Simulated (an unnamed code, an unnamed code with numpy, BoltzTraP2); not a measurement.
## What limits the mobility in AlGaN2

Aim: how strongly do carriers in AlGaN2 couple to the lattice, and what mobility can be expected? The cell was relaxed beforehand at this level; its volume lies 2.5 % under that of the starting entry.

Method: DFT LDA, scalar-relativistic, plane waves, PAW, in the unnamed code.

This is a report of a sequence of runs, with most program output left out.

### 1. The starting structure

The structure is trigonal, space group P3m1 (No. 156). The conventional cell has a = 3.119 Å, b = 3.119 Å, c = 5.053 Å, α = 90.00°, β = 90.00°, γ = 120.00°. Nearest to Al lie 4 N at 1.88 to 1.89 Å. Nearest to Ga lie 4 N at 1.92 to 1.94 Å. N has 3 Al at 1.89 Å and 1 Ga at 1.94 Å nearest. N has 1 Al at 1.88 Å and 3 Ga at 1.92 Å nearest. Farther neighbours and most contacts between anions are not listed.

As a file:

```
Al Ga N
1.0
     3.11916    0.00000    0.00000
    -1.55958    2.70127    0.00000
     0.00000    0.00000    5.05289
Al Ga N
1 1 2
Direct
  0.00000 0.00000 0.99950
  0.66667 0.33333 0.49718
  0.66667 0.33333 0.11286
  0.00000 0.00000 0.62686
```

### 2. Tighter thresholds

The runs that follow take small differences, which need a base closer to rest than an ordinary relaxation gives.

File input.yaml:

```yaml
crystal:
  lattice:
    - [3.119159817, -2.863e-07, 0.0]
    - [-1.5595796606, 2.7012717831, 0.0]
    - [0.0, 0.0, 5.0528881864]
  atoms:
    - { symbol: Al, position: [0.0, 0.0, 0.9994966675] }
    - { symbol: Ga, position: [0.6666666667, 0.3333333333, 0.4971774587] }
    - { symbol: "N", position: [0.6666666667, 0.3333333333, 0.1128620021] }
    - { symbol: "N", position: [0.0, 0.0, 0.6268638718] }
kpoints:
  mp_grid: { grid: [9, 9, 6] }
hamiltonian:
  xc: lda
scf:
  occupations: { method: fixed }
output:
  forces: true
  stress: true
  eigenvalues: true
relax:
  adjacent_minimum: "off"
  f_tol: 0.001
  max_steps: 60
  cell: { stress_tol: 0.01 }
```

On the command line:

```console
$ dft run input.yaml --threads 2 --pin off --max-ram 5120MiB --backend cpu --events-out ev --progress --plain --runs-dir out
```

Wall time 6.8 s (2 threads of Arm Neoverse V2, shared host); peak memory 0.35 GiB.

Little changed from the start: no atom moved by 0.005 Å and no cell edge by 0.1 %.

This step gave:

```
free energy                         : -4971.9217 eV
pressure                            : -2.60e-4 GPa
energy per atom                     : -1242.9804 eV
volume per atom                     : 10.64 Å³
VBM k                               : 0, 0, 0
CBM k                               : 0, 0, 0
gap on the ground-state mesh        : 3.086 eV
direct gap on the ground-state mesh : 3.086 eV
```

### 3. Effective masses

Central differences along 13 directions give the curvature at each extremum. Two step lengths are used, which the caption names.

File input.yaml:

```yaml
crystal:
  lattice:
    - [3.1191540341, -2.863e-07, 0.0]
    - [-1.5595767691, 2.701266775, 0.0]
    - [0.0, 0.0, 5.0528985471]
  atoms:
    - { symbol: Al, position: [0.0, 0.0, 0.9994937143] }
    - { symbol: Ga, position: [0.6666666667, 0.3333333333, 0.4971805413] }
    - { symbol: "N", position: [0.6666666667, 0.3333333333, 0.11286767] }
    - { symbol: "N", position: [0.0, 0.0, 0.6268580745] }
kpoints:
  mp_grid: { grid: [9, 9, 6] }
hamiltonian:
  xc: lda
scf:
  occupations: { method: gaussian, width: 0.01 }
  n_extra_bands: 10
output:
  eigenvalues: true
  eigenstates:
    kpoints:
      - [0.0, 0.0, 0.0]
      - [0.00397143, -0.001985715, 0.0]
      - [0.0, 0.00343936, 0.0]
      - [0.0, 0.0, 0.00643355]
      - [0.002808225, 0.001027882, 0.0]
      - [0.002808226, -0.003836107, 0.0]
      - [0.002808225, -0.001404112, 0.004549207]
      - [0.002808225, -0.001404112, -0.004549207]
      [... 98 more points cut here ...]
checkpoint:
  read: start.run
  write: ck
  compress: false
  write_wavefunctions: false
  write_every: 100000
```

Elapsed: 5.9 s, on 2 threads; peak memory 0.35 GiB.

This step gave:

| Item | Value |
| --- | --- |
| gap | 3.086 eV |
| least direct gap at the extrema | 3.086 eV |

Principal masses from central differences at 0.008 and 0.03 1/Å; none where several bands meet, where no mass tensor could be fitted or where the gap at the point is too small for a parabola. Band extrema:

| band | point | k1 | k2 | k3 | valleys in the zone | degeneracy | E - E_VBM (eV) | direct gap there (eV) | m1 (m_e) | m2 (m_e) | m3 (m_e) | DOS mass of one valley (m_e) | conductivity mass (m_e) | non-parabolicity (1/eV) |
| --- | --- | --- | --- | --- | --- | --- | --- | --- | --- | --- | --- | --- | --- | --- |
| conduction | Γ | 0 | 0 | 0 | 1 | 1 | 3.086 | 3.086 | 0.25 | 0.25 | 0.252 | 0.251 | 0.251 | - |
| valence | Γ | 0 | 0 | 0 | 1 | 2 | 0 | 3.086 | - | - | - | - | - | - |

The refined gap is 3.086 eV, within a few meV of the value on the ground-state mesh.

### 4. Deformation potentials

Levels of different cells share no zero. Differences between bands need none; single edges are taken against the potential at the nuclei.

This step: DFT LDA, scalar-relativistic, plane waves, PAW (unnamed code with numpy post-processing).

Numbers from this step:

```
modulus for uniform scaling (Voigt)     : 207.4 GPa
conduction volume potential             : -6.324 eV, from the electrostatic potential at the nuclei
valence volume potential                : 1.023 eV, from the electrostatic potential at the nuclei
longitudinal constants                  : 382, 382, 402.4 GPa, along x, y and z of the run's Cartesian frame, ions relaxed
effective acoustic potentials           : 6.59, 3.6 eV, electrons and holes, as the scattering model takes them: the volume part, with a shear part where a uniaxial potential or b and d were obtained; below cubic symmetry the r.m.s. over the strain directions that were run, each counted once
bulk modulus                            : 207.3 GPa
volume deformation potential of the gap : -7.347 eV, dE_gap/dlnV
pressure coefficient of the gap         : 35.8 meV/GPa
```

Central differences at +-0.005; hydro per unit volume strain; mean over a degenerate set; potential at the nuclei: smooth potential under a Gaussian of 0.2 Å, mean over atoms; neither reference gives absolute potentials. Deformation, by row:

| strain | band | point | kx (Å⁻¹) | ky (Å⁻¹) | kz (Å⁻¹) | dE/d(strain), from the electrostatic potential at the nuclei (eV) | the same from the deepest semicore band (eV) | lowest branch less the mean (eV) | highest branch less the mean (eV) |
| --- | --- | --- | --- | --- | --- | --- | --- | --- | --- |
| hydro | conduction | Γ | 0 | 0 | 0 | -6.324 | - | - | - |
| hydro | valence | Γ | 0 | 0 | 0 | 1.023 | - | 0 | 0 |
| xx | conduction | Γ | 0 | 0 | 0 | -5.844 | - | - | - |
| xx | valence | Γ | 0 | 0 | 0 | -0.363 | - | -3.314 | 3.314 |
| zz | conduction | Γ | 0 | 0 | 0 | -7.251 | - | - | - |
| zz | valence | Γ | 0 | 0 | 0 | 3.842 | - | 0 | 0 |

One per cent more volume, by uniform scaling, moves the gap of 3.09 eV by -73 meV.

### 5. Zone-centre phonons and dielectric response

The response to fields and displacements at Γ gives ε∞, the Born charges and the optical modes.

This step: DFT LDA, scalar-relativistic, plane waves, PAW (unnamed code).

input.yaml, the sections that differ from step 3:

```yaml
scf:
  occupations: { method: fixed }
output:
  eigenvalues: true
phonons:
  method: dfpt
  dielectric: true
  rigid_motions: translations
# crystal, kpoints, hamiltonian: as in step 3
# checkpoint: removed
```

Run time: 1.9 min. Hardware: 2 threads; peak memory 0.98 GiB.

This step gave:

- point group: 3m

ε∞:

```
4.97 0.00 0.00
0.00 4.97 0.00
0.00 0.00 5.14
```

ε₀ (ions relaxed, fixed cell):

```
8.84 0.00 0.00
0.00 8.84 0.00
0.00 0.00 9.95
```

Born charge (rows field, columns displacement) (e), principal values of the symmetric part by kind of site:

| atom | atoms with these values | low | middle | high | mean |
| --- | --- | --- | --- | --- | --- |
| Al1 | 1 | 2.51 | 2.51 | 2.83 | 2.62 |
| Ga2 | 1 | 2.56 | 2.59 | 2.59 | 2.58 |
| N3 | 1 | -2.72 | -2.47 | -2.47 | -2.55 |
| N4 | 1 | -2.67 | -2.64 | -2.64 | -2.65 |

In full for N3:

```
-2.47  0.00  0.00
 0.00 -2.47  0.00
 0.00  0.00 -2.72
```

Transverse modes. Lines of the infrared spectrum (strongest = 100):

| position (cm⁻¹) | label | IR intensity ((D/A)^2/amu), degenerate modes summed, relative |
| --- | --- | --- |
| 185 | E | 0.1 |
| 425 | A1 | 7.6 |
| 578 | E | 81 |
| 605 | A1 | 92 |
| 653 | E | 100 |
| 716 | A1 | 2.9 |

No LO-TO term; unit eigenvectors of the mass-weighted matrix. The modes at Γ (shares of kinetic energy by element, %):

| mode | frequency (cm⁻¹) | symmetry | Al % | Ga % | N % |
| --- | --- | --- | --- | --- | --- |
| 1 | 0.0 | - | 22 | 56 | 22 |
| 2 | 0.0 | - | 22 | 56 | 22 |
| 3 | 0.0 | - | 22 | 56 | 22 |
| 4 | 185.1 | E | 46 | 30 | 24 |
| 5 | 185.1 | E | 46 | 30 | 24 |
| 6 | 424.7 | A1 | 37 | 43 | 20 |
| 7 | 578.3 | E | 0 | 14 | 86 |
| 8 | 578.3 | E | 0 | 14 | 86 |
| 9 | 605.0 | A1 | 40 | 1 | 60 |
| 10 | 652.9 | E | 32 | 0 | 68 |
| 11 | 652.9 | E | 32 | 0 | 68 |
| 12 | 715.5 | A1 | 2 | 0 | 98 |

Displacements in mode 5 (185.1 cm⁻¹), the largest set to 1:
```
Al1  0.00  1.00  0.00
Ga2  0.00 -0.51  0.00
N3   0.00  0.94  0.00
N4   0.00 -0.35  0.00
```

Displacements in mode 11 (652.9 cm⁻¹), the largest set to 1:
```
Al1  0.00 -0.50  0.00
Ga2  0.00 -0.01  0.00
N3   0.00  1.00  0.00
N4   0.00  0.02  0.00
```

The ions raise the dielectric constant from 5.03 to 9.21, as means over the axes. At Γ itself the modes leave out the LO-TO term; with it the longitudinal polar modes lie above their transverse partners.

### 6. Models fed with these numbers

The masses and dielectric data now enter closed formulas: Feynman's polaron for polar coupling, and, with the potentials and the stiffness, relaxation times for acoustic, polar and impurity scattering.

This step: DFT LDA, scalar-relativistic, plane waves, PAW (unnamed code with numpy post-processing).

Numbers from this step:

```
electron hydrogenic level          : 40.3 meV, effective-mass donor or acceptor, conductivity mass and static constant
electron bohr radius               : 19.4 Å
Fröhlich estimate of the gap shift : -195.1 meV, zero-point, weak-coupling estimate
```

Parabolic valleys; elastic rates added, polar scattering with in-scattering (Rode's ladder). Electrons at 300 K, model:

| n = N_ionised (cm^-3) | mobility (cm²/Vs) | \|S\| (uV/K) | conductivity (S/cm) | power factor (uW/cm K²) |
| --- | --- | --- | --- | --- |
| 1.00e15 | 2020 | 878 | 0.324 | 0.249 |
| 1.00e16 | 1830 | 685 | 2.93 | 1.37 |
| 1.00e17 | 1250 | 500 | 20 | 4.99 |
| 1.00e18 | 561 | 313 | 89.8 | 8.78 |
| 1.00e19 | 247 | 127 | 396 | 6.41 |
| 1.00e20 | 161 | 38 | 2580 | 3.67 |

Parabolic valleys; elastic rates added, polar scattering with in-scattering (Rode's ladder). Holes at 300 K, model:

| n = N_ionised (cm^-3) | mobility (cm²/Vs) | \|S\| (uV/K) | conductivity (S/cm) | power factor (uW/cm K²) |
| --- | --- | --- | --- | --- |
| 1.00e15 | 97.9 | 1187 | 0.0157 | 0.0221 |
| 1.00e16 | 95.8 | 990 | 0.153 | 0.15 |
| 1.00e17 | 85.3 | 798 | 1.37 | 0.87 |
| 1.00e18 | 56.5 | 614 | 9.05 | 3.42 |
| 1.00e19 | 26.3 | 426 | 42.1 | 7.66 |
| 1.00e20 | 16.1 | 219 | 258 | 12.4 |

Isotropic Froehlich model, one effective LO mode; binding, v, w, mass and radius near 0 K, while the mobility takes v and w at 300 K. Polarons, by row:

| carrier | Froehlich alpha | alpha hw (meV) | Feynman binding energy (meV) | v | w | model mass v²/w² (band masses) | radius (Å) | Hellwarth mobility at 300 K (cm²/Vs) |
| --- | --- | --- | --- | --- | --- | --- | --- | --- |
| electron | 0.524 | 53.1 | 53.7 | 3 | 2.88 | 1.09 | 43.3 | 632 |
| hole | 1.4 | 142 | 145 | 3.11 | 2.76 | 1.27 | 9.78 | 28.7 |

300 K, model. The mobility by carriers; values in cm²/Vs:

| carriers (cm^-3) | electron, mobility | hole, mobility |
| --- | --- | --- |
| 1.0e15 | 2020 | 97.9 |
| 1.0e16 | 1830 | 95.8 |
| 1.0e17 | 1250 | 85.3 |
| 1.0e18 | 561 | 56.5 |
| 1.0e19 | 247 | 26.3 |
| 1.0e20 | 161 | 16.1 |

Models at n = N_ionised = 1e16 cm^-3; no intervalley or optical deformation scattering. The electron mobility by temperature; values in cm²/Vs:

| temperature (K) | Hellwarth polaron | acoustic | polar optical | impurity | total |
| --- | --- | --- | --- | --- | --- |
| 100 | 6.1e5 | 89800 | 6.3e6 | 11600 | 8930 |
| 150 | 17500 | 49000 | 1.3e5 | 18200 | 9440 |
| 200 | 3200 | 31800 | 18300 | 25400 | 6340 |
| 300 | 632 | 17300 | 2400 | 41200 | 1830 |
| 400 | 293 | 11300 | 805 | 58700 | 710 |
| 500 | 187 | 8050 | 402 | 77400 | 372 |
| 700 | 113 | 4860 | 178 | 1.2e5 | 169 |

Models at n = N_ionised = 1e16 cm^-3; no intervalley or optical deformation scattering. Hole mobility against temperature; values in cm²/Vs:

| temperature (K) | Hellwarth polaron | acoustic | polar optical | impurity | total |
| --- | --- | --- | --- | --- | --- |
| 100 | 27900 | 2350 | 3.4e5 | 3210 | 989 |
| 150 | 803 | 1280 | 7090 | 5270 | 704 |
| 200 | 146 | 829 | 1010 | 7530 | 372 |
| 300 | 28.7 | 451 | 132 | 12600 | 95.8 |
| 400 | 13.3 | 293 | 44.2 | 18200 | 37.2 |
| 500 | 8.53 | 210 | 22.1 | 24300 | 19.6 |
| 700 | 5.19 | 127 | 9.76 | 37700 | 8.98 |

Formulas: α = (e²/4πε₀ħ)(1/ε∞ − 1/ε₀)√(m/2ħω) with the density-of-states mass of one valley; Feynman's variational v and w at temperature (Ōsaka), with Hellwarth's mobility on the conductivity mass; acoustic rate ∝ D² kT g(E)/C; Brooks–Herring impurities; elastic rates added at each energy, and the polar term solved with its in-scattering on Rode's ladder of energies E ± ħω; hydrogenic level 13.6 eV · m/ε₀² on the conductivity mass. The relaxation-time rows were computed again from the same inputs, since a first pass had left out the in-scattering and read low.

The models took:

| Quantity | Value |
| --- | --- |
| masses from | DFT LDA, scalar-relativistic, plane waves, PAW  |
| coupling from | DFT LDA, scalar-relativistic, plane waves, PAW  |
| ε∞ | 5.027  |
| ε static | 9.207  |
| LO energy | 101.4 meV, effective (Hellwarth-Biaggio B) |
| longitudinal modulus | 388.8 GPa |
| potential reference | electrostatic potential at the nuclei  |
| electron DOS mass | 0.251 m_e, one valley and band |
| electron conductivity mass | 0.251 m_e |
| electron valleys or bands | 1  |
| electron deformation potential | 6.59 eV (0.5 at least) |
| hole DOS mass | 1.78 m_e, one valley and band |
| hole conductivity mass | 1.71 m_e |
| hole valleys or bands | 2  |
| hole deformation potential | 3.6 eV (0.5 at least) |

### 7. Outcome

```yaml
electron_polaron: α = 0.524, binding 53.7 meV, Hellwarth mobility (polar modes) 632 cm²/Vs at 300 K
hole_polaron: α = 1.4, binding 145 meV, Hellwarth mobility (polar modes) 28.7 cm²/Vs at 300 K
electron_mobility_model_300_k_1e17_cm_minus3: 1250 cm²/Vs
hole_mobility_model_300_k_1e17_cm_minus3: 85.3 cm²/Vs
electron_hydrogenic_level: 40.3 meV, effective-mass donor or acceptor, conductivity mass and static constant
electron_bohr_radius: 19.4 Å
froehlich_estimate_of_the_gap_shift: -195.1 meV, zero-point, weak-coupling estimate
```

In words: The relaxation-time mobilities include in-scattering, computed again from the inputs after a first pass without it. The electron couples weakly to the polar modes (α under 1), and a band picture holds. The hole couples with intermediate strength, and forms a large polaron of raised mass. The continuum model cannot tell whether a carrier traps itself on a few atoms, as holes do in many halides and oxides. Two models stand side by side: the polaron model dresses the carrier and counts polar modes alone, while the relaxation-time model keeps the bare mass and adds acoustic and impurity scattering, so their mobilities need not agree. Hellwarth's formula also reads low where kT is well under the phonon energy, by about 3kT/2ħω. For electrons at 300 K and 1e16 cm⁻³ the polar optical scattering limits the model's mobility. For holes at 300 K and 1e16 cm⁻³ the polar optical scattering limits the model's mobility. These are closed-form models on parabolic, isotropic bands, good for trends. They leave out intervalley, optical deformation and piezoelectric scattering, so where polar coupling is weak the mobilities can be several times too high, for holes up to ten times. Semilocal functionals usually give gaps that are too small, and light masses that are too light along with them. Spin–orbit coupling is left out, which can shift and split bands of the heavier elements. Heavy hole masses rest on level differences of a few meV, which the changing plane-wave count disturbs at this cutoff; they can be off by a quarter.

[Launcher and loader lines and one remark on files are left out of these logs.]

[Logs are printed without paths, hosts, clocks, repeated set-up lines and the standing remarks that a program may print on its own settings, such as how far it seeks lower states.]

[Hosts, paths, dates, database ids (printed as entryN), source tags and the programs' standing remarks are cut or masked in the printed files.]
